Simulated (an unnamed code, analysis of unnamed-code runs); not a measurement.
# ScOF (P2_1/c): the host for defect calculations

Aim: the runs on the perfect crystal ScOF (P2_1/c) that a defect calculation needs first.

Program: the unnamed code. Level of theory: plane-wave PAW DFT, PBEsol; single point of the host's primitive cell on a dense mesh, in the first sound run; inputs show where later runs differ. Results are calculated unless marked as measured.

**1. The starting structure**

It takes space group P2_1/c (No. 14, monoclinic). Conventional cell: a = 5.154 Å, b = 5.124 Å, c = 5.213 Å, α = 90.00°, β = 99.99°, γ = 90.00°. Nearest to Sc lie 4 O at 2.06 to 2.12 Å and 3 F at 2.12 to 2.26 Å. Nearest to O lie 4 Sc at 2.06 to 2.12 Å. Nearest to F lie 3 Sc at 2.12 to 2.26 Å. Farther neighbours and most contacts between anions are not listed.

**2. Primitive cell on a dense mesh**

A dense mesh gives the host's converged energy, against which the supercell's sampling is tested.

Contents of dense/input.yaml:

```yaml
crystal:
  lattice:
    - [5.1537628936, 0.0, -0.005580872]
    - [0.0, 5.1244897808, 0.0]
    - [-0.899249505, 0.0, 5.1352937698]
  atoms:
    - { symbol: Sc, position: [0.69172872, 0.472020584, 0.288034661] }
    - { symbol: Sc, position: [0.30827128, 0.972020584, 0.211965339] }
    - { symbol: Sc, position: [0.30827128, 0.527979416, 0.711965339] }
    - { symbol: Sc, position: [0.69172872, 0.027979416, 0.788034661] }
    - { symbol: O, position: [0.5437008799, 0.7462066387, 0.0119435432] }
    - { symbol: O, position: [0.4562991201, 0.2462066387, 0.4880564568] }
    - { symbol: O, position: [0.4562991201, 0.2537933613, 0.9880564568] }
    - { symbol: O, position: [0.5437008799, 0.7537933613, 0.5119435432] }
    - { symbol: F, position: [0.9427333576, 0.3272621715, 0.659059923] }
    - { symbol: F, position: [0.0572666424, 0.8272621715, 0.840940077] }
    - { symbol: F, position: [0.0572666424, 0.6727378285, 0.340940077] }
    - { symbol: F, position: [0.9427333576, 0.1727378285, 0.159059923] }
basis:
  ecutwfc: 420
  xc_grid: 2
hamiltonian:
  xc: pbesol
kpoints:
  mp_grid: { grid: [6, 6, 6] }
scf:
  occupations: { method: fermi_dirac, width: 0.01 }
  max_iter: 80
```

Command:

```console
> dft run input.yaml --threads 4 --pin off --max-ram 15073MiB --backend cpu --events-out ev --progress --plain --runs-dir out
```

Numbers of over 12 decimals in the logs are rounded to 6 here.

The log of the run:

```text
Engine: dft, aarch64-unknown-linux-gnu
Pseudopotentials: kind: paw
Pseudopotential: Sc, paw, valence charge 11, recommended cutoff 420 eV (normal), Sc.paw
Pseudopotential: O, paw, valence charge 6, recommended cutoff 420 eV (normal), O.paw
Pseudopotential: F, paw, valence charge 7, recommended cutoff 420 eV (normal), F.paw
Functional definition: PBEsol
  exchange = pbesol_x
  correlation = pbesol_c
Crystal: 12 atoms, lattice volume = 135.599 Å³
Basis set: ecut = 420 eV, 2651 PW (Γ), exchange–correlation on 72×72×72 points (8 copies of the dense FFT grid, shifted against one another)
Bands: 60, of which v1, the nominal top of the filled ones, is band 48 counted from 1 (47 counted from 0)
Symmetry: 4 space group operations
Space group: P21/c (ITA 14), of the structure as read, at distance tolerance 5.1e-5 Å
k-points: 80 of 216
Non-local potential: Sc, projectors of the file, l = 0: 3, l = 1: 2, l = 2: 3, l = 3: 1
Non-local potential: O, projectors of the file, l = 0: 2, l = 1: 2, l = 2: 1
Non-local potential: F, projectors of the file, l = 0: 2, l = 1: 2, l = 2: 1
PAW form: soft (Blöchl's): semilocal exchange-correlation on the pseudo side does not see the compensation charge
PAW frozen core: Sc, regenerated for the run's functional, and the local potential with it (the file was generated under x = pbe(κ = 0.804, μ = 0.219515), c = pbe(β = 0.066725))
PAW frozen core: O, regenerated for the run's functional, and the local potential with it (the file was generated under x = pbe(κ = 0.804, μ = 0.219515), c = pbe(β = 0.066725))
PAW frozen core: F, regenerated for the run's functional, and the local potential with it (the file was generated under x = pbe(κ = 0.804, μ = 0.219515), c = pbe(β = 0.066725))
PAW one-centre angular grid: Sc, 590 points (default); XC on 64 Gauss nodes
PAW one-centre angular grid: O, 110 points (default); XC on 64 Gauss nodes
PAW one-centre angular grid: F, 110 points (default); XC on 64 Gauss nodes
Initial density: superposition of atomic densities (neutral atoms: chi_scale 0, normalization atom), corrected by the library's trained network
Initial wavefunctions: pseudopotential atomic-orbital guess
Functional: x = pbesol(κ = 0.804, μ = 0.123457), c = pbesol(β = 0.046)
SCF iter   1: F=—  HF=-13915.134202 eV  |F-HF|=—  |Δ(HF+E_count)|=         —  Δρ=1.70e-2  dr2=2.96e-1  ethr=1.77e-3  ⟨swp⟩=5.1  Hψ=17516  notcnv=0  defer=48
preconditioner: auto → Resta (q_TF=auto, 2.576 Å⁻¹)  ε∞=3.9  [insulator: Δε(μ)=4.356 eV  Ē_g=17.495 eV  σ=0.010 eV  W_gap=1.00  n_scr=36 (ndim 8)  ℏωp=29.9 eV  f_vac=0.063  D(μ)=0.00/eV (n_scr^D=0)  ε∞_Penn≈3.9]
SCF iter   2: F=—  HF=-13915.064861 eV  |F-HF|=—  |Δ(HF+E_count)|=   6.93e-2  Δρ=4.96e-3  dr2=2.24e-2  ethr=3.08e-4  ⟨swp⟩=2.1  Hψ=8236  notcnv=0  defer=490
SCF iter   3: F=—  HF=-13915.060344 eV  |F-HF|=—  |Δ(HF+E_count)|=   4.52e-3  Δρ=1.62e-3  dr2=2.86e-3  ethr=2.33e-5  ⟨swp⟩=2.7  Hψ=7137  notcnv=0  defer=250
automatic band count: iteration 3 solves 57 bands in place of 60: the levels show a gap, and the empty bands left out lie too high to hold charge; the band table lists the bands solved (type scf.n_extra_bands for more)
SCF iter   4: F=—  HF=-13915.060361 eV  |F-HF|=—  |Δ(HF+E_count)|=   1.74e-5  Δρ=7.20e-4  dr2=4.73e-4  ethr=2.98e-6  ⟨swp⟩=2.2  Hψ=8314  notcnv=0  defer=250
SCF iter   5: F=—  HF=-13915.060353 eV  |F-HF|=—  |Δ(HF+E_count)|=   8.33e-6  Δρ=1.99e-4  dr2=6.22e-5  ethr=4.93e-7  ⟨swp⟩=2.0  Hψ=6739  notcnv=0  defer=250
SCF iter   6: F=—  HF=-13915.060289 eV  |F-HF|=—  |Δ(HF+E_count)|=   6.36e-5  Δρ=4.09e-5  dr2=3.15e-6  ethr=6.48e-8  ⟨swp⟩=2.0  Hψ=6243  notcnv=0  defer=250
SCF iter   7: F=—  HF=-13915.060292 eV  |F-HF|=—  |Δ(HF+E_count)|=   2.85e-6  Δρ=1.06e-5  dr2=1.66e-7  ethr=3.28e-9  ⟨swp⟩=2.0  Hψ=7498  notcnv=0  defer=250
SCF iter   8: F=-13915.060292 eV  HF=-13915.060292 eV  |F-HF|=1.81e-8  |Δ(HF+E_count)|=   1.04e-7  Δρ=3.27e-6  dr2=1.74e-8  ethr=1.41e-10  ⟨swp⟩=2.0  Hψ=8720  notcnv=0
SCF 1 converged in 8 iterations: F = -13915.060292 eV  dr2 = 1.74e-8
  greatest PAW one-centre occupation: 0.998 electrons in one spin orbital (limit 2), on the Sc atom at site 3 (counted from 0), in its partial waves of l = 0
SCF converged after 8 iterations
Free energy (F): -13915.060292 eV
Harris-Foulkes:  -13915.060292 eV  (|F-HF|=1.81e-8)
Internal energy: -13915.060292 eV  (E = F + TS)
E sigma→0 (E₀):  -13915.060292 eV
Fermi energy:    9.713404 eV
--- Per-component energies (eV) ---
  E_band       = -705.688101
  E_kinetic    = 2583.804818
  E_local      = -6529.967388  (includes V_loc(G=0)·N_el)
  E_nonlocal   = 804.998511
  E_hartree    = 2301.968502
  E_xc         = -1029.556265
  E_vxc        = -1307.573914  (∫ρ·V_xc dr)
  E_paw        = -5106.822313  (= ΣΔE_a)
  E_vpaw       = -860.906974  (= ΣTr[D̂ρ^β])
  E_aug_tail   = 0.018126  (compensation charges beyond the density's cutoff)
  E_ewald      = -6940.331307
  E_core_change = 0.827022  (= ΣΔE_core)
  E_smearing   = -0.000000  (= −TS)
  E_closure    = 0.000000  (closes the sum)
  Σ components = -13915.060292   (vs F -13915.060292, Δ=0.00e0)
```

Run time: 9.7 s. Hardware: 4 threads of Arm Neoverse V1, shared host; peak memory 0.78 GiB; 38 s of CPU time.

Reading the cycles: dr2 is the Hartree energy of the density residual (eV), the measure of convergence; HF is the Harris–Foulkes estimate of the energy, which meets the free energy F at convergence.

**3. Self-consistent run**

This step: plane-wave PAW DFT, PBEsol; single point of the defect-free supercell, a test of its k-points (unnamed code).

System of this step: ScOF (P2_1/c). The cell holds 144 atoms: 48 Sc, 48 O and 48 F. Cell: a = 11.511 Å, b = 14.536 Å, c = 10.427 Å, α = 82.9°, β = 98.9°, γ = 108.7°.

Contents of pristine.sampling/input.yaml:

```yaml
crystal:
  lattice:
    - [10.3075257872, 5.1244897808, -0.011161744]
    - [-10.3075257872, 10.2489795616, 0.011161744]
    - [-1.79849901, 0.0, 10.2705875396]
  atoms:
    - { symbol: Sc, position: [0.0545831014, 0.2087187413, 0.1440173305] }
    - { symbol: Sc, position: [0.3879164347, 0.0420520746, 0.1440173305] }
    - { symbol: Sc, position: [0.721249768, 0.375385408, 0.1440173305] }
    - { symbol: Sc, position: [0.0934306213, 0.4392949814, 0.1059826695] }
    - { symbol: Sc, position: [0.4267639547, 0.2726283146, 0.1059826695] }
    - { symbol: Sc, position: [0.760097288, 0.105961648, 0.1059826695] }
    - { symbol: Sc, position: [0.278750232, 0.124614592, 0.3559826695] }
    - { symbol: Sc, position: [0.6120835653, 0.4579479254, 0.3559826695] }
    - { symbol: Sc, position: [0.9454168986, 0.2912812587, 0.3559826695] }
    - { symbol: Sc, position: [0.239902712, 0.394038352, 0.3940173305] }
    - { symbol: Sc, position: [0.5732360453, 0.2273716854, 0.3940173305] }
    - { symbol: Sc, position: [0.9065693787, 0.0607050186, 0.3940173305] }
    - { symbol: O, position: [0.0966358396, 0.3247853996, 0.0059717716] }
    - { symbol: O, position: [0.4299691729, 0.1581187329, 0.0059717716] }
    - { symbol: O, position: [0.7633025062, 0.4914520662, 0.0059717716] }
    - { symbol: O, position: [0.2341685863, 0.0060190262, 0.2440282284] }
    - { symbol: O, position: [0.5675019196, 0.3393523596, 0.2440282284] }
    - { symbol: O, position: [0.9008352529, 0.1726856929, 0.2440282284] }
    - { symbol: O, position: [0.2366974938, 0.0085479338, 0.4940282284] }
    - { symbol: O, position: [0.5700308271, 0.3418812671, 0.4940282284] }
    - { symbol: O, position: [0.9033641604, 0.1752146004, 0.4940282284] }
    - { symbol: O, position: [0.0991647471, 0.3273143071, 0.2559717716] }
    - { symbol: O, position: [0.4324980804, 0.1606476404, 0.2559717716] }
    - { symbol: O, position: [0.7658314137, 0.4939809738, 0.2559717716] }
    - { symbol: F, position: [0.0899985098, 0.1186318309, 0.3295299615] }
    - { symbol: F, position: [0.4233318431, 0.4519651642, 0.3295299615] }
    - { symbol: F, position: [0.7566651764, 0.2852984976, 0.3295299615] }
    - { symbol: F, position: [0.2948429379, 0.2662096168, 0.4204700385] }
    - { symbol: F, position: [0.6281762713, 0.0995429501, 0.4204700385] }
    - { symbol: F, position: [0.9615096046, 0.4328762834, 0.4204700385] }
[... 108 atom lines left out ...]
    - { symbol: F, position: [0.2433348236, 0.7147015024, 0.6704700385] }
    - { symbol: F, position: [0.5766681569, 0.5480348358, 0.6704700385] }
    - { symbol: F, position: [0.9100014902, 0.8813681691, 0.6704700385] }
    - { symbol: F, position: [0.0384903954, 0.5671237166, 0.5795299615] }
    - { symbol: F, position: [0.3718237287, 0.9004570499, 0.5795299615] }
    - { symbol: F, position: [0.7051570621, 0.7337903832, 0.5795299615] }
basis:
  ecutwfc: 420
  xc_grid: 2
hamiltonian:
  xc: pbesol
kpoints:
  mp_grid: { grid: [1, 1, 1] }
scf:
  occupations: { method: fermi_dirac, width: 0.01 }
  max_iter: 80
```

The log of the run:

```text
[...]
Crystal: 144 atoms, lattice volume = 1627.194 Å³
Basis set: ecut = 420 eV, 31801 PW (Γ), exchange–correlation on 160×200×144 points (8 copies of the dense FFT grid, shifted against one another)
Bands: 720, of which v1, the nominal top of the filled ones, is band 576 counted from 1 (575 counted from 0)
Symmetry: 24 space group operations
[...]
k-points: 1
[...]
SCF iter   1: F=—  HF=-166981.391378 eV  |F-HF|=—  |Δ(HF+E_count)|=         —  Δρ=1.68e-2  dr2=3.47e0  ethr=1.77e-3  ⟨swp⟩=4.0  Hψ=2602  notcnv=0  defer=55
[...]
SCF iter   8: F=-166980.524571 eV  HF=-166980.524571 eV  |F-HF|=8.95e-8  |Δ(HF+E_count)|=   1.20e-6  Δρ=5.93e-6  dr2=5.43e-7  ethr=8.68e-11  ⟨swp⟩=3.0  Hψ=1522  notcnv=0
SCF 1 converged in 8 iterations: F = -166980.524571 eV  dr2 = 5.43e-7
[...]
SCF converged after 8 iterations
Free energy (F): -166980.524571 eV
[...]
Internal energy: -166980.524571 eV  (E = F + TS)
E sigma→0 (E₀):  -166980.524571 eV
Fermi energy:    9.692184 eV
[...]
```

It took 36 s on 4 threads; peak memory 2.9 GiB.

This step gave:

| Property | Result |
| --- | --- |
| energy over dense mesh | 0.001382 eV/atom |

[end of part 1 of 3]

[Logs are printed without paths, hosts, clocks, repeated set-up lines and the standing remarks that a program may print on its own settings, such as how far it seeks lower states.]

[Hosts, paths, dates, database ids (printed as entryN), source tags and the programs' standing remarks are cut or masked in the printed files.]

[Runs of the host that timed out are not shown.]

[For some hosts the program warned that the k-mesh of the response run may be too coarse for force constants and the static dielectric constant; such warnings are not always shown.]
